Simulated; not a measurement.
# The substitutional impurity Se_N in AlN (P6_3mc) at charge +1

Aim: the structure, spin and electronic states of Se_N in AlN (P6_3mc) with charge +1. The model is a cell of 72 host atoms with 1 N taken out and 1 Se put in.

Method: plane-wave PAW DFT, r2SCAN; relaxation and single points of a defect supercell at fixed charge in a uniform background.

## 1. Set-up

The cell holds 72 atoms: 36 Al, 35 N and 1 Se. Cell: a = 9.320 Å, b = 9.320 Å, c = 9.956 Å, α = 90.0°, β = 90.0°, γ = 120.0°. It derives from AlN (space group P6_3mc). Nearest the centre at fractional (0.556, 0.444, 0.440): Se35 at 0.00 Å, Al26 at 1.89 Å, Al58 at 1.89 Å, Al34 at 1.89 Å, Al33 at 1.90 Å, N28 at 3.07 Å, N32 at 3.07 Å, N60 at 3.07 Å. The cell carries charge +1.

As a file:

```xyz
72
Lattice="9.3196 0.0000 0.0000 -4.6598 8.0710 0.0000 0.0000 0.0000 9.9565" Properties=species:S:1:pos:R:3 pbc="T T T"
Al    1.5533    0.8968    2.4852
Al    0.0000    1.7936    4.9743
N     1.5533    0.8968    4.3848
N     0.0000    1.7936    1.8957
Al    1.5533    0.8968    7.4634
Al    0.0000    1.7936    9.9525
N     1.5533    0.8968    9.3631
N     0.0000    1.7936    6.8739
Al    0.0000    3.5871    2.4852
Al   -1.5533    4.4839    4.9743
N     0.0000    3.5871    4.3848
N    -1.5533    4.4839    1.8957
Al    0.0000    3.5871    7.4634
Al   -1.5533    4.4839    9.9525
N     0.0000    3.5871    9.3631
N    -1.5533    4.4839    6.8739
Al   -1.5533    6.2774    2.4852
Al   -3.1065    7.1742    4.9743
N    -1.5533    6.2774    4.3848
N    -3.1065    7.1742    1.8957
Al   -1.5533    6.2774    7.4634
Al   -3.1065    7.1742    9.9525
N    -1.5533    6.2774    9.3631
N    -3.1065    7.1742    6.8739
Al    4.6598    0.8968    2.4852
Al    3.1065    1.7936    4.9743
N     4.6598    0.8968    4.3848
N     3.1065    1.7936    1.8957
Al    4.6598    0.8968    7.4634
Al    3.1065    1.7936    9.9525
N     4.6598    0.8968    9.3631
N     3.1065    1.7936    6.8739
Al    3.1065    3.5871    2.4852
Al    1.5533    4.4839    4.9743
Se    3.1065    3.5871    4.3848
N     1.5533    4.4839    1.8957
Al    3.1065    3.5871    7.4634
Al    1.5533    4.4839    9.9525
N     3.1065    3.5871    9.3631
N     1.5533    4.4839    6.8739
Al    1.5533    6.2774    2.4852
Al    0.0000    7.1742    4.9743
N     1.5533    6.2774    4.3848
N     0.0000    7.1742    1.8957
Al    1.5533    6.2774    7.4634
Al    0.0000    7.1742    9.9525
N     1.5533    6.2774    9.3631
N     0.0000    7.1742    6.8739
Al    7.7663    0.8968    2.4852
Al    6.2130    1.7936    4.9743
N     7.7663    0.8968    4.3848
N     6.2130    1.7936    1.8957
Al    7.7663    0.8968    7.4634
Al    6.2130    1.7936    9.9525
N     7.7663    0.8968    9.3631
N     6.2130    1.7936    6.8739
Al    6.2130    3.5871    2.4852
Al    4.6598    4.4839    4.9743
N     6.2130    3.5871    4.3848
N     4.6598    4.4839    1.8957
Al    6.2130    3.5871    7.4634
Al    4.6598    4.4839    9.9525
N     6.2130    3.5871    9.3631
N     4.6598    4.4839    6.8739
Al    4.6598    6.2774    2.4852
Al    3.1065    7.1742    4.9743
N     4.6598    6.2774    4.3848
N     3.1065    7.1742    1.8957
Al    4.6598    6.2774    7.4634
Al    3.1065    7.1742    9.9525
N     4.6598    6.2774    9.3631
N     3.1065    7.1742    6.8739
```

The host's dielectric constants go in as inputs: (4.49, 4.49, 4.72) for the electrons alone, (8.15, 8.15, 9.65) with the ions, computed on the host (DFPT, PBEsol, on the r2SCAN cell), and a cell off the functional's own equilibrium shifts the ionic part.

The cell's shortest repeat is 9.3 Å.

## 2. Geometry, r2SCAN

Each atom starts 0.05 Å or so off its site in a random direction: a symmetric start keeps its symmetry, and would miss off-centre moves and Jahn–Teller distortions. Forces are taken at one point at (¼, ¼, ¼). The cell holds 1 electron fewer than the neutral one, with a uniform background that keeps it neutral on the whole.

Input file qp1.relax/input.yaml:

```yaml
crystal:
  lattice:
    - [9.31956554, 9.0e-08, 0.0]
    - [-4.65978284, 8.07098046, 0.0]
    - [0.0, 0.0, 9.95647772]
  atoms:
    - { symbol: Al, position: [0.22222222, 0.11111111, 0.24960167] }
    - { symbol: Al, position: [0.11111111, 0.22222222, 0.49960167] }
    - { symbol: "N", position: [0.22222222, 0.11111111, 0.44039833] }
    - { symbol: "N", position: [0.11111111, 0.22222222, 0.19039833] }
    - { symbol: Al, position: [0.22222222, 0.11111111, 0.74960167] }
    - { symbol: Al, position: [0.11111111, 0.22222222, 0.99960167] }
    - { symbol: "N", position: [0.22222222, 0.11111111, 0.94039833] }
    - { symbol: "N", position: [0.11111111, 0.22222222, 0.69039833] }
    - { symbol: Al, position: [0.22222222, 0.44444444, 0.24960167] }
    - { symbol: Al, position: [0.11111111, 0.55555556, 0.49960167] }
    - { symbol: "N", position: [0.22222222, 0.44444444, 0.44039833] }
    - { symbol: "N", position: [0.11111111, 0.55555556, 0.19039833] }
    - { symbol: Al, position: [0.22222222, 0.44444444, 0.74960167] }
    - { symbol: Al, position: [0.11111111, 0.55555556, 0.99960167] }
    - { symbol: "N", position: [0.22222222, 0.44444444, 0.94039833] }
    - { symbol: "N", position: [0.11111111, 0.55555556, 0.69039833] }
    - { symbol: Al, position: [0.22222222, 0.77777778, 0.24960167] }
    - { symbol: Al, position: [0.11111111, 0.88888889, 0.49960167] }
    - { symbol: "N", position: [0.22222222, 0.77777778, 0.44039833] }
    - { symbol: "N", position: [0.11111111, 0.88888889, 0.19039833] }
    - { symbol: Al, position: [0.22222222, 0.77777778, 0.74960167] }
    - { symbol: Al, position: [0.11111111, 0.88888889, 0.99960167] }
    - { symbol: "N", position: [0.22222222, 0.77777778, 0.94039833] }
    - { symbol: "N", position: [0.11111111, 0.88888889, 0.69039833] }
    - { symbol: Al, position: [0.55555556, 0.11111111, 0.24960167] }
    - { symbol: Al, position: [0.44444444, 0.22222222, 0.49960167] }
    - { symbol: "N", position: [0.55555556, 0.11111111, 0.44039833] }
    - { symbol: "N", position: [0.44444444, 0.22222222, 0.19039833] }
    - { symbol: Al, position: [0.55555556, 0.11111111, 0.74960167] }
    - { symbol: Al, position: [0.44444444, 0.22222222, 0.99960167] }
    - { symbol: "N", position: [0.55555556, 0.11111111, 0.94039833] }
    - { symbol: "N", position: [0.44444444, 0.22222222, 0.69039833] }
    - { symbol: Al, position: [0.55555556, 0.44444444, 0.24960167] }
    - { symbol: Al, position: [0.44444444, 0.55555556, 0.49960167] }
    - { symbol: Se, position: [0.55555556, 0.44444444, 0.44039833] }
    - { symbol: "N", position: [0.44444444, 0.55555556, 0.19039833] }
    - { symbol: Al, position: [0.55555556, 0.44444444, 0.74960167] }
    - { symbol: Al, position: [0.44444444, 0.55555556, 0.99960167] }
    - { symbol: "N", position: [0.55555556, 0.44444444, 0.94039833] }
    - { symbol: "N", position: [0.44444444, 0.55555556, 0.69039833] }
    - { symbol: Al, position: [0.55555556, 0.77777778, 0.24960167] }
    - { symbol: Al, position: [0.44444444, 0.88888889, 0.49960167] }
    - { symbol: "N", position: [0.55555556, 0.77777778, 0.44039833] }
    - { symbol: "N", position: [0.44444444, 0.88888889, 0.19039833] }
    - { symbol: Al, position: [0.55555556, 0.77777778, 0.74960167] }
    - { symbol: Al, position: [0.44444444, 0.88888889, 0.99960167] }
    - { symbol: "N", position: [0.55555556, 0.77777778, 0.94039833] }
    - { symbol: "N", position: [0.44444444, 0.88888889, 0.69039833] }
    - { symbol: Al, position: [0.88888889, 0.11111111, 0.24960167] }
    - { symbol: Al, position: [0.77777778, 0.22222222, 0.49960167] }
    - { symbol: "N", position: [0.88888889, 0.11111111, 0.44039833] }
    - { symbol: "N", position: [0.77777778, 0.22222222, 0.19039833] }
    - { symbol: Al, position: [0.88888889, 0.11111111, 0.74960167] }
    - { symbol: Al, position: [0.77777778, 0.22222222, 0.99960167] }
    - { symbol: "N", position: [0.88888889, 0.11111111, 0.94039833] }
    - { symbol: "N", position: [0.77777778, 0.22222222, 0.69039833] }
    - { symbol: Al, position: [0.88888889, 0.44444444, 0.24960167] }
    - { symbol: Al, position: [0.77777778, 0.55555556, 0.49960167] }
    - { symbol: "N", position: [0.88888889, 0.44444444, 0.44039833] }
    - { symbol: "N", position: [0.77777778, 0.55555556, 0.19039833] }
    - { symbol: Al, position: [0.88888889, 0.44444444, 0.74960167] }
    - { symbol: Al, position: [0.77777778, 0.55555556, 0.99960167] }
    - { symbol: "N", position: [0.88888889, 0.44444444, 0.94039833] }
    - { symbol: "N", position: [0.77777778, 0.55555556, 0.69039833] }
    - { symbol: Al, position: [0.88888889, 0.77777778, 0.24960167] }
    - { symbol: Al, position: [0.77777778, 0.88888889, 0.49960167] }
    - { symbol: "N", position: [0.88888889, 0.77777778, 0.44039833] }
    - { symbol: "N", position: [0.77777778, 0.88888889, 0.19039833] }
    - { symbol: Al, position: [0.88888889, 0.77777778, 0.74960167] }
    - { symbol: Al, position: [0.77777778, 0.88888889, 0.99960167] }
    - { symbol: "N", position: [0.88888889, 0.77777778, 0.94039833] }
    - { symbol: "N", position: [0.77777778, 0.88888889, 0.69039833] }
  host:
    repeats: [3, 3, 2]
    atoms:
      - { symbol: Al, position: [0.66666667, 0.33333333, 0.49920333] }
      - { symbol: Al, position: [0.33333333, 0.66666667, 0.99920333] }
      - { symbol: "N", position: [0.66666667, 0.33333333, 0.88079667] }
      - { symbol: "N", position: [0.33333333, 0.66666667, 0.38079667] }
total_charge: 1
basis:
  ecutwfc: 500
  xc_grid: 2
hamiltonian:
  xc: r2scan
  pseudopotentials: { kind: paw, paw: { folder: soft_1 } }
kpoints:
  mp_grid: { grid: [1, 1, 1], shift: [0.25, 0.25, 0.25] }
scf:
  occupations: { method: fixed }
  max_iter: 60
output:
  forces: true
  charged_corrections:
    epsilon: [4.49, 4.49, 4.72]
    static_epsilon: [8.15, 8.15, 9.65]
    defect_position: [0.555556, 0.444444, 0.440398]
relax:
  f_tol: 0.02
  max_steps: 80
  random_displacement: { amplitude: 0.05, seed: 4186 }
checkpoint:
  write: "../qp1.relax.run"
  compress: false
  write_wavefunctions: true
  write_every: 100000
```

Started as:

```
$ dft run input.yaml --threads 4 --pin off --max-ram 7536MiB --backend cpu --events-out ev --progress --plain --runs-dir out
```

Numbers of over 12 decimals in the logs are rounded to 6 here.

The program printed:

```text
[... repeated set-up lines and file paths are left out, and long positions are rounded to six places ...]
Engine: dft, aarch64-unknown-linux-gnu
Pseudopotentials: kind: paw
Pseudopotential: Al, paw, valence charge 3, recommended cutoff 500 eV (meta_gga), soft_1/Al.paw
Pseudopotential: N, paw, valence charge 5, recommended cutoff 500 eV (meta_gga), soft_1/N.paw
Pseudopotential: Se, paw, valence charge 16, recommended cutoff 500 eV (meta_gga), soft_1/Se.paw
Functional definition: r2SCAN
  parameter k0 = 0.174
  parameter k1 = 0.065
  parameter a1 = 4.9479
  exchange = r2scan_x(k0 = k0, k1 = k1, a1 = a1)
  correlation = r2scan_c
Crystal: 72 atoms, lattice volume = 748.907 Å³
Basis set: ecut = 500 eV, 18913 PW (Γ), exchange–correlation on 144×144×150 points (8 copies of the dense FFT grid, shifted against one another)
Bands: 221, of which v1, the nominal top of the filled ones, is band 149 counted from 1 (148 counted from 0)
Symmetry: 1 space group operations
k-points: 1
Non-local potential: Al, projectors of the file, l = 0: 2, l = 1: 2, l = 2: 1
Non-local potential: N, projectors of the file, l = 0: 2, l = 1: 2, l = 2: 1
Non-local potential: Se, projectors of the file, l = 0: 2, l = 1: 2, l = 2: 3, l = 3: 1
PAW form: soft (Blöchl's): semilocal exchange-correlation on the pseudo side does not see the compensation charge
PAW frozen core: Al, regenerated for the run's functional (the file was generated under x = pbe(κ = 0.804, μ = 0.219515), c = pbe(β = 0.066725))
PAW frozen core: N, regenerated for the run's functional (the file was generated under x = pbe(κ = 0.804, μ = 0.219515), c = pbe(β = 0.066725))
PAW frozen core: Se, regenerated for the run's functional (the file was generated under x = pbe(κ = 0.804, μ = 0.219515), c = pbe(β = 0.066725))
PAW one-centre angular grid: Al, 302 points (default); XC on 160 Gauss nodes
PAW one-centre angular grid: N, 302 points (default); XC on 160 Gauss nodes
PAW one-centre angular grid: Se, 590 points (default); XC on 160 Gauss nodes
Initial density: superposition of atomic densities (chi_scale 0.1, normalization cell, long waves kept (reshape's long-wave potential 0.15 eV rms))
Initial wavefunctions: pseudopotential atomic-orbital guess
Functional: x = r2scan, c = r2scan; τ floored in thin density (d = 2e-4 eV/Å³)
SCF iter   1: F=—  HF=-38552.790158 eV  |F-HF|=—  |Δ(HF+E_count)|=         —  Δρ=1.37e-1  dr2=1.73e2  dr2_τ=1.96e1  ethr=3.10e-3  ⟨swp⟩=4.0  Hψ=751  notcnv=0  defer=70
preconditioner: auto → Resta (q_TF=auto, 2.340 Å⁻¹)  ε∞=3.3  [insulator: Δε(μ)=6.427 eV  Ē_g=15.251 eV  n_scr=162 (ndim 8)  ℏωp=23.0 eV  f_vac=0.000  ε∞_Penn≈3.3]
SCF iter   2: F=—  HF=-38510.033172 eV  |F-HF|=—  |Δ(HF+E_count)|=    4.28e1  Δρ=4.75e-2  dr2=1.15e1  dr2_τ=3.93e0  ethr=3.10e-3  ⟨swp⟩=4.0  Hψ=482  notcnv=0  defer=70
SCF iter   3: F=—  HF=-38513.835718 eV  |F-HF|=—  |Δ(HF+E_count)|=    3.80e0  Δρ=2.43e-2  dr2=2.95e0  dr2_τ=1.57e-1  ethr=3.10e-3  ⟨swp⟩=3.0  Hψ=375  notcnv=0  defer=70
SCF iter   4: F=—  HF=-38514.131761 eV  |F-HF|=—  |Δ(HF+E_count)|=   2.96e-1  Δρ=2.66e-3  dr2=4.35e-2  dr2_τ=5.64e-3  ethr=9.89e-4  ⟨swp⟩=3.0  Hψ=306  notcnv=0  defer=68
SCF iter   5: F=—  HF=-38514.127611 eV  |F-HF|=—  |Δ(HF+E_count)|=   4.15e-3  Δρ=9.78e-4  dr2=6.69e-3  dr2_τ=1.12e-3  ethr=1.46e-5  ⟨swp⟩=3.0  Hψ=306  notcnv=0  defer=70
SCF iter   6: F=—  HF=-38514.125828 eV  |F-HF|=—  |Δ(HF+E_count)|=   1.78e-3  Δρ=2.31e-4  dr2=4.67e-4  dr2_τ=2.50e-5  ethr=2.24e-6  ⟨swp⟩=2.0  Hψ=372  notcnv=0  defer=70
SCF iter   7: F=—  HF=-38514.125874 eV  |F-HF|=—  |Δ(HF+E_count)|=   4.66e-5  Δρ=6.04e-5  dr2=2.52e-5  dr2_τ=3.14e-6  ethr=1.57e-7  ⟨swp⟩=2.0  Hψ=304  notcnv=0  defer=70
SCF iter   8: F=-38514.125867 eV  HF=-38514.125868 eV  |F-HF|=1.17e-6  |Δ(HF+E_count)|=   6.37e-6  Δρ=2.15e-5  dr2=3.26e-6  dr2_τ=2.72e-7  ethr=3.36e-9  ⟨swp⟩=4.0  Hψ=597  notcnv=0
SCF 1 converged in 8 iterations: F = -38514.125867 eV  dr2 = 3.26e-6
  greatest PAW one-centre occupation: 1.000 electrons in one spin orbital (limit 2), on the Se atom at site 34 (counted from 0), in its partial waves of l = 2
relax step   1: F+E_penalty+E_count = -38514.12586676 eV  Δ(F+E_penalty+E_count) = +0.000e0 eV  max|allowed force component| = 1.591e1 eV/Å  Δτ_max = 0.0000 Å  (8 SCF iters, dr2 threshold 1.00e-5 eV, accepted)
[... the SCF cycles and remarks between the steps are left out from here to the last step ...]
relax step   2: F+E_penalty+E_count = -38521.95190508 eV  Δ(F+E_penalty+E_count) = -7.826e0 eV  max|allowed force component| = 5.800e0 eV/Å  Δτ_max = 0.1949 Å  (6 SCF iters, dr2 threshold 1.00e-4 eV, accepted)
relax step   3: F+E_penalty+E_count = -38525.06903441 eV  Δ(F+E_penalty+E_count) = -3.117e0 eV  max|allowed force component| = 1.368e0 eV/Å  Δτ_max = 0.1891 Å  (6 SCF iters, dr2 threshold 1.00e-4 eV, accepted)
relax step   4: F+E_penalty+E_count = -38525.26581930 eV  Δ(F+E_penalty+E_count) = -1.968e-1 eV  max|allowed force component| = 3.378e-1 eV/Å  Δτ_max = 0.1408 Å  (5 SCF iters, dr2 threshold 1.00e-4 eV, accepted)
relax step   5: F+E_penalty+E_count = -38525.27095124 eV  Δ(F+E_penalty+E_count) = -5.132e-3 eV  max|allowed force component| = 2.530e-1 eV/Å  Δτ_max = 0.0346 Å  (5 SCF iters, dr2 threshold 7.13e-6 eV, accepted)
relax step   6: F+E_penalty+E_count = -38525.27604026 eV  Δ(F+E_penalty+E_count) = -5.089e-3 eV  max|allowed force component| = 5.812e-2 eV/Å  Δτ_max = 0.0235 Å  (5 SCF iters, dr2 threshold 4.00e-6 eV, accepted)
SCF iter   1: F=—  HF=-38525.277598 eV  |F-HF|=—  |Δ(HF+E_count)|=         —  Δρ=2.08e-4  dr2=6.54e-4  dr2_τ=1.24e-3  ethr=1.12e-6  ⟨swp⟩=4.0  Hψ=426  notcnv=0  defer=70
SCF iter   2: F=—  HF=-38525.277443 eV  |F-HF|=—  |Δ(HF+E_count)|=   1.56e-4  Δρ=1.15e-4  dr2=1.54e-4  dr2_τ=1.83e-6  ethr=2.20e-7  ⟨swp⟩=2.0  Hψ=230  notcnv=0  defer=65
SCF iter   3: F=—  HF=-38525.277407 eV  |F-HF|=—  |Δ(HF+E_count)|=   3.58e-5  Δρ=2.72e-5  dr2=4.71e-6  dr2_τ=7.57e-7  ethr=5.17e-8  ⟨swp⟩=3.0  Hψ=266  notcnv=0  defer=64
SCF iter   4: F=—  HF=-38525.276901 eV  |F-HF|=—  |Δ(HF+E_count)|=   5.06e-4  Δρ=1.23e-5  dr2=9.55e-7  dr2_τ=1.44e-7  ethr=1.58e-9  ⟨swp⟩=2.0  Hψ=306  notcnv=0  defer=64
SCF iter   5: F=-38525.276901 eV  HF=-38525.276901 eV  |F-HF|=4.35e-9  |Δ(HF+E_count)|=   2.86e-8  Δρ=3.06e-6  dr2=7.53e-8  dr2_τ=4.90e-9  ethr=3.36e-11  ⟨swp⟩=2.0  Hψ=680  notcnv=0
SCF 7 converged in 5 iterations: F = -38525.276901 eV  dr2 = 7.53e-8
relax step   7: F+E_penalty+E_count = -38525.27690143 eV  Δ(F+E_penalty+E_count) = -8.612e-4 eV  max|allowed force component| = 7.928e-3 eV/Å  Δτ_max = 0.0042 Å  (5 SCF iters, accepted)
NSCF: frozen V_eff on 1 k-points
the band table was solved once a step of the walk had ended and its energy, with any forces and stress, was formed, with the checks that follow a solve (1196 applications of the Hamiltonian). They found nothing against the state; [...]
iter 1 solved again at ethr=2.52e-11 eV; its pass at ethr=3.10e-3 eV (dr2=7.52e-8 eV) is discarded
SCF iter   1: F=—  HF=-38525.276901 eV  |F-HF|=—  |Δ(HF+E_count)|=         —  Δρ=3.06e-6  dr2=7.53e-8  dr2_τ=4.91e-9  ethr=2.52e-11  ⟨swp⟩=1.0  Hψ=617  notcnv=0
SCF iter   2: F=-38525.276901 eV  HF=-38525.276901 eV  |F-HF|=3.87e-9  |Δ(HF+E_count)|=   3.29e-9  Δρ=1.81e-6  dr2=2.60e-8  dr2_τ=6.86e-10  ethr=2.52e-11  ⟨swp⟩=3.0  Hψ=482  notcnv=0
SCF 8 converged in 2 iterations: F = -38525.276901 eV  dr2 = 2.60e-8
NSCF: frozen V_eff on 1 k-points
the band table was solved once a step of the walk had ended and its energy, with any forces and stress, was formed, with the checks that follow a solve (793 applications of the Hamiltonian). They found nothing against the state; [...]
SCF converged after 2 iterations
Free energy (F): -38525.276901 eV
Harris-Foulkes:  -38525.276901 eV  (|F-HF|=3.87e-9)
Internal energy: -38525.276901 eV  (E = F + TS)
E sigma→0 (E₀):  -38525.276901 eV
Fermi energy:    7.063104 eV
--- Per-component energies (eV) ---
  E_band       = 80.765884
  E_kinetic    = 5672.099098
  E_local      = -10411.887651  (includes V_loc(G=0)·N_el)
  E_nonlocal   = 1182.218204
  E_hartree    = 4366.930835
  E_xc         = -3489.298951
  E_vxc        = -4258.145474  (∫ρ·V_xc dr)
  E_paw        = -23791.316330  (= ΣΔE_a)
  E_vpaw       = -1063.289396  (= ΣTr[D̂ρ^β])
  E_aug_tail   = 0.000338  (compensation charges beyond the density's cutoff)
  E_vtau       = 225.908685  (kinetic-family band-sum trace: ∫τ·v_τ [+ j·A + Jᵃ·Aᵃ] dr)
  E_ewald      = -12049.059023
  E_core_change = -4.963420  (= ΣΔE_core)
  E_smearing   = -0.000000  (= −TS)
  E_closure    = 0.000000  (closes the sum)
  E_deformation_potential = 17.524995  (in the stress; not in F)
  Σ components = -38525.276901   (vs F -38525.276901, Δ=0.00e0)
--- Forces (eV/Å), atoms counted from 1 ---
  atom   1  Al    -0.00027344     0.00461569    -0.00072546
  atom   2  Al    -0.00111955    -0.00151287     0.00107836
  [... 23 atoms left out ...]
  atom  26  Al    -0.00057382    -0.00671321     0.00127907
  [... 1 atom left out ...]
  atom  28  N      0.00064900    -0.00271149     0.00529620
  [... 3 atoms left out ...]
  atom  32  N      0.00199793    -0.00173024    -0.00265012
  atom  33  Al     0.00006736     0.00269548     0.00190101
  atom  34  Al    -0.00529086     0.00450017     0.00091095
  atom  35  Se    -0.00146636     0.00050085    -0.00510101
  [... 4 atoms left out ...]
  atom  40  N      0.00185587    -0.00129150    -0.00228405
  [... 17 atoms left out ...]
  atom  58  Al     0.00524642     0.00337519     0.00161402
  [... 1 atom left out ...]
  atom  60  N      0.00143044    -0.00288676     0.00655587
  [... 3 atoms left out ...]
  atom  64  N      0.00171478     0.00000688    -0.00249749
  [... 8 atoms left out ...]
  max |Σ_I F_I| component: 2.00e-2 eV/Å
--- Charged-cell corrections in eV (Makov–Payne, q = +1.000 e, ε = [8.150, 8.150, 9.650]) ---
  F (periodic)     = -38525.276901  (uncorrected; the corrections below are reported, never added to it)
  E_corr1          = +0.262777  (monopole, q²α_M/2ε̄L, of the cell on which ε is isotropic)
  F Makov-Payne    = -38525.014124  (F + E_corr1; no measured alignment; for a localised charge, not one spread in a band: unchecked)
  no potential alignment in this run, which stands beside a crystal: run the host's input off dft write-host-input, and read the two finished runs by dft place-levels (neither reads a slab, a wire or a sheet, whose cell leaves a vacuum)
--- Band table (eV) ---
  k-point 0: bands = ["-39.3984", "-39.3982", "-39.3935", "-39.3845", [... 213 left out ...] "18.0165", "18.0972", "18.1429", "18.2167"]
--- Relaxed structure (7 steps of the walk, 7 accepted, 0 SCFs on fresh bases) ---
  F+E_penalty+E_count = -38525.27690143 eV   max|allowed force component| = 7.928e-3 eV/Å
  atoms:
    - { symbol: Al, position: [0.221942, 0.110487, 0.248315] }
    - { symbol: Al, position: [0.109669, 0.221579, 0.499751] }
    [... 23 atoms left out ...]
    - { symbol: Al, position: [0.424817, 0.184387, 0.513615] }
    [... 1 atom left out ...]
    - { symbol: N, position: [0.440576, 0.215141, 0.181032] }
    [... 3 atoms left out ...]
    - { symbol: N, position: [0.441747, 0.217554, 0.698265] }
    - { symbol: Al, position: [0.554894, 0.444051, 0.196707] }
    - { symbol: Al, position: [0.425047, 0.573909, 0.513658] }
    - { symbol: Se, position: [0.554782, 0.444160, 0.430523] }
    [... 4 atoms left out ...]
    - { symbol: N, position: [0.441852, 0.557090, 0.698222] }
    [... 17 atoms left out ...]
    - { symbol: Al, position: [0.814563, 0.574145, 0.513602] }
    [... 1 atom left out ...]
    - { symbol: N, position: [0.783821, 0.558372, 0.181020] }
    [... 3 atoms left out ...]
    - { symbol: N, position: [0.781412, 0.557232, 0.698254] }
    [... 8 atoms left out ...]
```

It took 93 s on 4 threads of Arm Neoverse V1, shared host; peak memory 1.7 GiB; 5.9 min of CPU time.

[end of part 1 of 2]

[Logs are printed without paths, hosts, clocks, repeated set-up lines and the standing remarks that a program may print on its own settings, such as how far it seeks lower states.]

[Hosts, paths, dates, database ids (printed as entryN), source tags and the programs' standing remarks are cut or masked in the printed files.]

[A defect's name tells the site on which it was built; relaxed atoms can leave that site.]

[For some hosts the program warned that the k-mesh of the response run may be too coarse for force constants and the static dielectric constant; such warnings are not shown here.]
